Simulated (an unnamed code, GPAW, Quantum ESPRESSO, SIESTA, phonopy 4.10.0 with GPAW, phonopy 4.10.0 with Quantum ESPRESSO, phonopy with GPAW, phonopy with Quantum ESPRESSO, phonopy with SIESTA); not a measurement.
## TiO2 (Rutile): zone-centre modes from displaced atoms

Wanted: relaxed cell and Γ modes of TiO2 (Rutile), from more than one program.

Main program and level: Quantum ESPRESSO 7.5; DFT LDA, scalar-relativistic, plane waves, JTH PAW pseudopotentials (first level).

This is a report of a sequence of runs, with most program output left out.

### 1. The starting structure

Symmetry: P4_2/mnm, No. 136, tetragonal system. Conventional cell: a = 4.592 Å, b = 4.592 Å, c = 2.957 Å, α = 90.00°, β = 90.00°, γ = 90.00°. Ti has 6 O at 1.95 to 1.98 Å nearest. Nearest to O lie 3 Ti at 1.95 to 1.98 Å. Farther neighbours and most contacts between anions are not listed.

### 2. A first look

A cheap run with smearing and empty bands tells whether the crystal has a gap, which sets the smearing width and the k meshes later on.

This step: DFT LDA, scalar-relativistic, plane waves, PAW; PAW set soft_1 (unnamed code).

The input, input.yaml:

```yaml
crystal:
  lattice:
    - [4.5922, 0.0, 0.0]
    - [0.0, 4.5922, 0.0]
    - [0.0, 0.0, 2.9574]
  atoms:
    - { symbol: Ti, position: [0.0, 0.0, 0.0] }
    - { symbol: Ti, position: [0.5, 0.5, 0.5] }
    - { symbol: O, position: [0.30496, 0.30496, 0.0] }
    - { symbol: O, position: [0.19504, 0.80496, 0.5] }
    - { symbol: O, position: [0.69504, 0.69504, 0.0] }
    - { symbol: O, position: [0.80496, 0.19504, 0.5] }
kpoints:
  mp_grid: { grid: [4, 4, 6] }
hamiltonian:
  xc: lda
  pseudopotentials: { kind: paw, paw: { folder: soft_1 }, xc_functional: pbe }
scf:
  occupations: { method: gaussian, width: 0.1 }
output:
  forces: true
  stress: true
  eigenvalues: true
```

On the command line:

```console
> dft run input.yaml --threads 4 --pin off --max-ram 9216MiB --backend cpu --events-out ev --progress --plain --runs-dir out
```

Run time: 7.5 s. Hardware: 4 threads of Intel Xeon at 2.70GHz, shared host; peak memory 0.38 GiB.

Numbers from this step:

- pressure: -7.845 GPa
- gap on the k-mesh: 1.816 eV
- volume per atom: 10.39 Å³

A gap of 1.8 eV opens on this mesh, so the crystal is taken as an insulator; the start stands at -7.8 GPa.

### 3. The level's own cell, Quantum ESPRESSO LDA

A level has its own equilibrium cell, which is sought here; levels that aren't relaxed below take the first one's cell. Plane waves with JTH PAW potentials: the basis doesn't move with the atoms and converges with the cutoff.

This step: DFT LDA, scalar-relativistic, plane waves, JTH PAW pseudopotentials (Quantum ESPRESSO 7.5).

The input, relax.py:

```python
import os
import numpy as np
from ase.io import read, write
from ase.calculators.espresso import Espresso, EspressoProfile
from ase.constraints import FixSymmetry
from ase.optimize import BFGS
from ase.filters import FrechetCellFilter

def calculator(label):
    return Espresso(profile=EspressoProfile(command='mpirun -n 4 pw.x -nk 4', pseudo_dir=os.path.abspath('pseudo')), directory=label,
                    pseudopotentials={'Ti': 'Ti.upf', 'O': 'O.upf'}, kpts=(6, 6, 8),
                    input_data=dict(ecutwfc=68.0, ecutrho=340.0, occupations='smearing', smearing='gaussian', degauss=0.002, conv_thr=1e-10,
                                    mixing_beta=0.7, electron_maxstep=200, tprnfor=True, tstress=True, disk_io='none'))

atoms = read('POSCAR')
atoms.set_constraint(FixSymmetry(atoms, symprec=1e-3))
atoms.calc = calculator('relax')
opt = BFGS(FrechetCellFilter(atoms), trajectory='relax.traj')
if not opt.run(fmax=0.002, steps=80):
    raise RuntimeError('relaxation not converged')
print('cell', atoms.cell.cellpar().round(4), 'volume per atom', round(atoms.get_volume() / len(atoms), 4))
```

The input, POSCAR:

```
Ti O 
 1.0000000000000000
     4.5922000000000001    0.0000000000000000    0.0000000000000000
     0.0000000000000000    4.5922000000000001    0.0000000000000000
     0.0000000000000000    0.0000000000000000    2.9573999999999998
 Ti  O  
   2   4
Direct
  0.0000000000000000  0.0000000000000000  0.0000000000000000
  0.5000000000000000  0.5000000000000000  0.5000000000000000
  0.3049600000000000  0.3049600000000000  0.0000000000000000
  0.1950400000000000  0.8049600000000000  0.5000000000000000
  0.6950400000000000  0.6950400000000000  0.0000000000000000
  0.8049600000000000  0.1950400000000000  0.5000000000000000
```

On the command line:

```console
> python relax.py
```

Step by step:

```csv
step,energy less that of the first step (eV),largest force (eV/Å),volume (Å³)
1,0.0000,0.0222,62.37
2,-0.0100,0.0018,62.14
3,-0.0444,0.1453,60.47
4,-0.0454,0.1018,60.47
5,-0.0463,0.0005,60.41
6,-0.0463,0.0002,60.41
7,-0.0463,0.0028,60.41
8,-0.0463,0.0026,60.41
9,-0.0463,0.0012,60.40
10,-0.0463,0.0001,60.40
```

```csv
"conventional cell, symmetrised",before,after,change
a (Å),4.592,4.548,-1.0 %
b (Å),4.592,4.548,-1.0 %
c (Å),2.957,2.920,-1.3 %
volume (Å³/atom),10.39,10.07,-3.2 %
```

Final coordinates:

```xyz
6
Lattice="4.5480 0.0000 0.0000 0.0000 4.5480 0.0000 0.0000 0.0000 2.9200" Properties=species:S:1:pos:R:3 pbc="T T T"
Ti    0.0000    0.0000    0.0000
Ti    2.2740    2.2740    1.4600
O     1.3822    1.3822    0.0000
O     0.8917    3.6562    1.4600
O     3.1657    3.1657    0.0000
O     3.6562    0.8917    1.4600
```

Numbers from this step:

- volume per atom: 10.07 Å³

The cutoff is raised for this step, since the stress converges more slowly than the forces and a low one would shrink the cell.

### 4. Displaced cells, Quantum ESPRESSO LDA (own cell)

At the zone centre all cells move alike, so single atoms of the unit cell are moved, by 0.02 Å along the few directions that symmetry leaves unlike.

The input, forces.py:

```python
import os
import numpy as np
from ase.io import read, write
from ase.calculators.espresso import Espresso, EspressoProfile
from glob import glob

def calculator(label):
    return Espresso(profile=EspressoProfile(command='mpirun -n 4 pw.x -nk 4', pseudo_dir=os.path.abspath('pseudo')), directory=label,
                    pseudopotentials={'Ti': 'Ti.upf', 'O': 'O.upf'}, kpts=(6, 6, 8),
                    input_data=dict(ecutwfc=50.0, ecutrho=250.0, occupations='smearing', smearing='gaussian', degauss=0.002, conv_thr=1e-10,
                                    mixing_beta=0.7, electron_maxstep=200, tprnfor=True, tstress=False, disk_io='none'))

forces = []
for name in sorted(glob('POSCAR-*')):
    atoms = read(name, format='vasp')
    atoms.calc = calculator(name.replace('POSCAR', 'disp'))
    forces.append(atoms.get_forces())
    print(name, 'energy', round(atoms.get_potential_energy(), 6), 'eV  largest force', round(float(abs(forces[-1]).max()), 5), 'eV/A', flush=True)
np.save('forces.npy', np.array(forces))
```

The input, POSCAR:

```
Ti O 
 1.0000000000000000
     4.5479751000000004    0.0000000000000000    0.0000000000000000
     0.0000000000000000    4.5479751000000004    0.0000000000000000
     0.0000000000000000    0.0000000000000000    2.9200385999999994
 Ti  O  
   2   4
Direct
  0.0000000000000000  0.0000000000000000  0.0000000000000000
  0.5000000000000000  0.5000000000000000  0.5000000000000000
  0.3039245000000000  0.3039245000000000  0.0000000000000000
  0.1960755000000000  0.8039245000000000  0.5000000000000000
  0.6960755000000000  0.6960755000000000  0.0000000000000000
  0.8039245000000000  0.1960755000000000  0.5000000000000000
```

The input, displace.py:

```python
import phonopy
from phonopy.interface.calculator import read_crystal_structure, write_supercells_with_displacements

cell, info = read_crystal_structure('POSCAR', interface_mode='vasp')
ph = phonopy.Phonopy(cell, supercell_matrix=[1, 1, 1], primitive_matrix='P')
ph.generate_displacements(distance=0.02)
write_supercells_with_displacements('vasp', ph.supercell, ph.supercells_with_displacements)
ph.save('phonopy_disp.yaml')
print(len(ph.supercells_with_displacements), 'displaced supercells of', len(ph.supercell), 'atoms')
```

On the command line:

```console
> python displace.py
> python forces.py
```

The largest force components lie between 0.20 and 0.29 eV/Å. The forces are taken at 50 Ry, well under the cutoff of the relaxation, so they carry a larger basis error.

### 5. Force constants by phonopy, Quantum ESPRESSO LDA (own cell)

Forces over shifts give the constants, symmetry fills in the rest, and the drift of the forces is removed so that the acoustic modes vanish at Γ.

The input, phonons.py:

```python
import numpy as np
import phonopy

ph = phonopy.load('phonopy_disp.yaml', produce_fc=False, is_nac=False)
f = np.load('forces.npy')
ph.forces = f - f.mean(axis=1, keepdims=True)
ph.produce_force_constants()
ph.symmetrize_force_constants()
ph.run_qpoints([[0, 0, 0]])
print('THz', np.round(ph.qpoints.frequencies[0], 3))
ph.set_irreps([0, 0, 0], degeneracy_tolerance=0.05)
ph.show_irreps()
```

On the command line:

```console
> python phonons.py
```

Worked out from the results:

```
highest optical zone-centre mode (no LO-TO term) : 818.1 cm⁻¹
lowest optical zone-centre mode                  : 102.1 cm⁻¹
```

No LO-TO term; unit eigenvectors of the mass-weighted matrix. The modes at Γ (shares of kinetic energy by element, %):

```csv
mode,frequency (cm⁻¹),Ti %,O %
1,0.0,60,40
2,0.0,60,40
3,0.0,60,40
4,102.1,99,1
5,133.1,40,60
6,135.4,0,100
7,137.3,43,57
8,137.3,43,57
9,382.1,50,50
10,382.1,50,50
11,392.1,1,99
12,418.5,0,100
13,464.1,0,100
14,464.1,0,100
15,486.4,47,53
16,486.4,47,53
17,611.1,0,100
18,818.1,0,100
```

Displacements in mode 4 (102.1 cm⁻¹), the largest set to 1:
```
Ti1  0.00  0.00 -1.00
Ti2  0.00  0.00  1.00
O3   0.00  0.00  0.13
O4   0.00  0.00 -0.13
O5   0.00  0.00  0.13
O6   0.00  0.00 -0.13
```

Displacements in mode 10 (382.1 cm⁻¹), the largest set to 1:
```
Ti1 -0.12  0.82  0.00
Ti2  0.00 -0.81  0.00
O3   0.16 -1.00  0.00
O4   0.02  0.99  0.00
O5   0.16 -1.00  0.00
O6   0.02  0.99  0.00
```

The lowest optical mode at Γ lies at 102 cm⁻¹.

### 6. The level's own cell, GPAW LDA

A level has its own equilibrium cell, which is sought here; levels that aren't relaxed below take the first one's cell. Plane waves don't move with the atoms and converge with the cutoff; the PAW setups add fixed atomic parts.

This step: DFT LDA, scalar-relativistic, plane waves, GPAW PAW setups (GPAW 26.7.0).

The input, relax.py:

```python
import os
import numpy as np
from ase.io import read, write
from gpaw import GPAW, PW, FermiDirac
from ase.constraints import FixSymmetry
from ase.optimize import BFGS
from ase.filters import FrechetCellFilter

def calculator(label):
    return GPAW(mode=PW(850), xc='LDA', kpts={'size': (6, 6, 8), 'gamma': True}, occupations=FermiDirac(0.01),
                convergence={'forces': 1e-4, 'density': 1e-7}, maxiter=200, txt=label + '.txt')

atoms = read('POSCAR')
atoms.set_constraint(FixSymmetry(atoms, symprec=1e-3))
atoms.calc = calculator('relax')
opt = BFGS(FrechetCellFilter(atoms), trajectory='relax.traj')
if not opt.run(fmax=0.002, steps=80):
    raise RuntimeError('relaxation not converged')
print('cell', atoms.cell.cellpar().round(4), 'volume per atom', round(atoms.get_volume() / len(atoms), 4))
```

POSCAR is that of step 4.

On the command line:

```console
> mpirun -n 4 gpaw python relax.py
```

Step by step:

```csv
step,energy less that of the first step (eV),largest force (eV/Å),volume (Å³)
1,0.0000,0.0204,60.40
2,-0.0003,0.0111,60.43
3,-0.0012,0.0282,60.62
4,-0.0013,0.0233,60.64
5,-0.0013,0.0023,60.68
6,-0.0013,0.0002,60.68
7,-0.0013,0.0015,60.68
8,-0.0013,0.0027,60.68
9,-0.0013,0.0029,60.68
10,-0.0013,0.0015,60.68
```

```csv
"conventional cell, symmetrised",before,after,change
a (Å),4.548,4.556,+0.2 %
b (Å),4.548,4.556,+0.2 %
c (Å),2.920,2.924,+0.1 %
volume (Å³/atom),10.07,10.11,+0.5 %
```

The relaxed structure:

```cif
data_structure
_symmetry_space_group_name_H-M 'P 1'
_symmetry_Int_Tables_number 1
_cell_length_a 4.5556
_cell_length_b 4.5556
_cell_length_c 2.9239
_cell_angle_alpha 90.000
_cell_angle_beta 90.000
_cell_angle_gamma 90.000
_cell_volume 60.68
loop_
_atom_site_label
_atom_site_type_symbol
_atom_site_fract_x
_atom_site_fract_y
_atom_site_fract_z
_atom_site_occupancy
Ti1 Ti 0.00000 0.00000 0.00000 1
Ti2 Ti 0.50000 0.50000 0.50000 1
O3 O 0.30395 0.30395 0.00000 1
O4 O 0.19605 0.80395 0.50000 1
O5 O 0.69605 0.69605 0.00000 1
O6 O 0.80395 0.19605 0.50000 1
```

Numbers from this step:

```
volume per atom : 10.11 Å³
```

Its volume is 0.5 % above that of the first level. The cutoff is raised for this step, since the stress converges more slowly than the forces and a low one would shrink the cell.

### 7. Forces on displaced atoms, GPAW LDA (own cell)

The input, forces.py:

```python
import os
import numpy as np
from ase.io import read, write
from gpaw import GPAW, PW, FermiDirac
from glob import glob
from ase.parallel import parprint, world

def calculator(label):
    return GPAW(mode=PW(650), xc='LDA', kpts={'size': (6, 6, 8), 'gamma': True}, occupations=FermiDirac(0.01),
                convergence={'forces': 1e-4, 'density': 1e-7}, maxiter=200, txt=label + '.txt')

forces = []
for name in sorted(glob('POSCAR-*')):
    atoms = read(name, format='vasp')
    atoms.calc = calculator(name.replace('POSCAR', 'disp'))
    forces.append(atoms.get_forces())
    parprint(name, 'energy', round(atoms.get_potential_energy(), 6), 'eV  largest force', round(float(abs(forces[-1]).max()), 5), 'eV/A', flush=True)
if world.rank == 0:
    np.save('forces.npy', np.array(forces))
```

The input, POSCAR:

```
Ti O 
 1.0000000000000000
     4.5555775999999994    0.0000000000000000    0.0000000000000000
     0.0000000000000000    4.5555775999999994    0.0000000000000000
     0.0000000000000000    0.0000000000000000    2.9239305999999998
 Ti  O  
   2   4
Direct
  0.0000000000000000  0.0000000000000000  0.0000000000000000
  0.5000000000000000  0.5000000000000000  0.5000000000000000
  0.3039519000000000  0.3039519000000000  0.0000000000000000
  0.1960481000000000  0.8039519000000001  0.5000000000000000
  0.6960480999999999  0.6960480999999999  0.0000000000000000
  0.8039519000000001  0.1960481000000000  0.5000000000000000
```

displace.py is that of step 4.

On the command line:

```console
> python displace.py
> mpirun -n 4 gpaw python forces.py
```

Numbers from this step:

```yaml
net_force_left_over_by_displaced_cell: 0, 8.00e-5, 8.00e-5 eV/Å
```

The largest force components lie between 0.20 and 0.28 eV/Å. The forces are taken at 650 eV, well under the cutoff of the relaxation, so they carry a larger basis error.

### 8. From forces to phonons, GPAW LDA (own cell)

phonons.py is that of step 5.

On the command line:

```console
> python phonons.py
```

Worked out from the results:

* highest optical zone-centre mode (no LO-TO term): 816.4 cm⁻¹
* lowest optical zone-centre mode: 97.32 cm⁻¹

No LO-TO term; unit eigenvectors of the mass-weighted matrix. Modes at Γ, with each element's share of the kinetic energy:

```csv
mode,frequency (cm⁻¹),Ti %,O %
1,0.0,60,40
2,0.0,60,40
3,0.0,60,40
4,97.3,99,1
5,124.3,40,60
6,129.3,43,57
7,129.3,43,57
8,133.3,0,100
9,381.0,50,50
10,381.0,50,50
11,390.7,1,99
12,417.4,0,100
13,461.9,0,100
14,461.9,0,100
15,485.3,47,53
16,485.3,47,53
17,607.9,0,100
18,816.4,0,100
```

The highest optical mode goes from 818.1 cm⁻¹ in the first level to 816.4 cm⁻¹, in a cell 0.5 % larger.

### 9. The two compared: Quantum ESPRESSO LDA JTH PAW 50 (own cell) and GPAW LDA 650 (own cell)

Modes are matched by rank at each shared wavevector, so modes of unlike symmetry can be paired where their order differs.

Worked out from the results:

```
root-mean-square difference : 4.06 cm⁻¹
largest difference          : 8.8 cm⁻¹
```

The 12 of 15 modes that differ most. Frequencies side by side:

```csv
q (reciprocal lattice),mode,Quantum ESPRESSO LDA JTH PAW 50 (own cell) (cm⁻¹),GPAW LDA 650 (own cell) (cm⁻¹)
0 0 0,4,102.1,97.32
0 0 0,5,133.1,124.3
0 0 0,6,135.4,129.3
0 0 0,7,137.3,129.3
0 0 0,8,137.3,133.3
0 0 0,11,392.1,390.7
0 0 0,13,464.1,461.9
0 0 0,14,464.1,461.9
0 0 0,15,486.4,485.3
0 0 0,16,486.4,485.3
0 0 0,17,611.1,607.9
0 0 0,18,818.1,816.4
```

The largest difference on the solved modes is 8.8 cm⁻¹, 1.1 % of the first level's highest frequency, between 133 and 124 cm⁻¹ as paired by rank.

### 10. The level's own cell, SIESTA LDA DZP

A level has its own equilibrium cell, which is sought here; levels that aren't relaxed below take the first one's cell. Strictly confined atomic orbitals (DZP) keep the basis small; forces then carry an error of the basis and a ripple from the real-space grid.

This step: DFT LDA, numerical atomic orbitals (DZP), PseudoDojo norm-conserving pseudopotentials converted to PSML (SIESTA 5.4.2).

The input, relax.py:

```python
import os
import numpy as np
from ase.io import read, write
from ase.units import Rydberg
from ase.calculators.siesta import Siesta
from ase.calculators.siesta.parameters import Species
from ase.constraints import FixSymmetry
from ase.optimize import BFGS
from ase.filters import FrechetCellFilter

def calculator(label):
    return Siesta(label='siesta', directory=label, command='mpirun -n 4 siesta < PREFIX.fdf > PREFIX.out', xc='PW92', basis_set='DZP',
                  energy_shift=0.005 * Rydberg, mesh_cutoff=800 * Rydberg, spin='non-polarized', pseudo_path=os.path.abspath('pseudo'), symlink_pseudos=True,
                  species=[Species(symbol=e, basis_set='DZP', pseudopotential=e + '.psml') for e in ['Ti', 'O']],
                  fdf_arguments={'kgrid.MonkhorstPack': ['6 0 0 0.0', '0 6 0 0.0', '0 0 8 0.0'], 'SCF.DM.Tolerance': 1e-6, 'MaxSCFIterations': 200, 'SCF.MustConverge': True,
                                 'ElectronicTemperature': '0.01 eV', 'SCF.Mixer.Weight': 0.2, 'SCF.Mixer.History': 8, 'Diag.ParallelOverK': True,
                                 'Grid.CellSampling': ['0.5 0.5 0.0', '0.5 0.0 0.5', '0.0 0.5 0.5']})

atoms = read('POSCAR')
atoms.set_constraint(FixSymmetry(atoms, symprec=1e-3))
atoms.calc = calculator('relax')
opt = BFGS(FrechetCellFilter(atoms), trajectory='relax.traj')
if not opt.run(fmax=0.002, steps=80):
    raise RuntimeError('relaxation not converged')
print('cell', atoms.cell.cellpar().round(4), 'volume per atom', round(atoms.get_volume() / len(atoms), 4))
```

The input, POSCAR:

```
Ti O 
 1.0000000000000000
     4.5479751000000004    0.0000000000000000    0.0000000000000000
     0.0000000000000000    4.5479751000000004    0.0000000000000000
     0.0000000000000000    0.0000000000000000    2.9200385999999994
 Ti  O  
   2   4
Direct
  0.0000000000000000  0.0000000000000000  0.0000000000000000
  0.5000000000000000  0.5000000000000000  0.5000000000000000
  0.3039245000000000  0.3039245000000000  0.0000000000000000
  0.1960755000000000  0.8039245000000000  0.5000000000000000
  0.6960755000000000  0.6960755000000000  0.0000000000000000
  0.8039245000000000  0.1960755000000000  0.5000000000000000
```

On the command line:

```console
> python relax.py
```

Hardware: 4 MPI ranks.

Step by step:

```csv
step,energy less that of the first step (eV),largest force (eV/Å),volume (Å³)
1,0.0000,0.0437,60.40
2,-0.0008,0.0238,60.45
3,-0.0027,0.0459,60.73
4,-0.0028,0.0426,60.79
5,-0.0030,0.0156,60.86
6,-0.0031,0.0032,60.86
7,-0.0031,0.0004,60.85
8,-0.0031,0.0005,60.85
9,-0.0031,0.0007,60.84
10,-0.0031,0.0005,60.84
```

```csv
"conventional cell, symmetrised",before,after,change
a (Å),4.548,4.557,+0.2 %
b (Å),4.548,4.557,+0.2 %
c (Å),2.920,2.930,+0.3 %
volume (Å³/atom),10.07,10.14,+0.7 %
```

Final coordinates:

```cif
data_structure
_symmetry_space_group_name_H-M 'P 1'
_symmetry_Int_Tables_number 1
_cell_length_a 4.5568
_cell_length_b 4.5568
_cell_length_c 2.9302
_cell_angle_alpha 90.000
_cell_angle_beta 90.000
_cell_angle_gamma 90.000
_cell_volume 60.84
loop_
_atom_site_label
_atom_site_type_symbol
_atom_site_fract_x
_atom_site_fract_y
_atom_site_fract_z
_atom_site_occupancy
Ti1 Ti 0.00000 0.00000 0.00000 1
Ti2 Ti 0.50000 0.50000 0.50000 1
O3 O 0.30391 0.30391 0.00000 1
O4 O 0.19609 0.80391 0.50000 1
O5 O 0.69609 0.69609 0.00000 1
O6 O 0.80391 0.19609 0.50000 1
```

Worked out from the results:

* volume per atom: 10.14 Å³

Its volume is 0.7 % above that of the first level.

[end of part 1 of 2]

[Host names and launcher messages were left out of these logs when they were recorded.]

[Logs are printed without paths, hosts, clocks, repeated set-up lines and the standing remarks that a program may print on its own settings, such as how far it seeks lower states.]

[Hosts, paths, dates, database ids (printed as entryN), source tags and the programs' standing remarks are cut or masked in the printed files.]
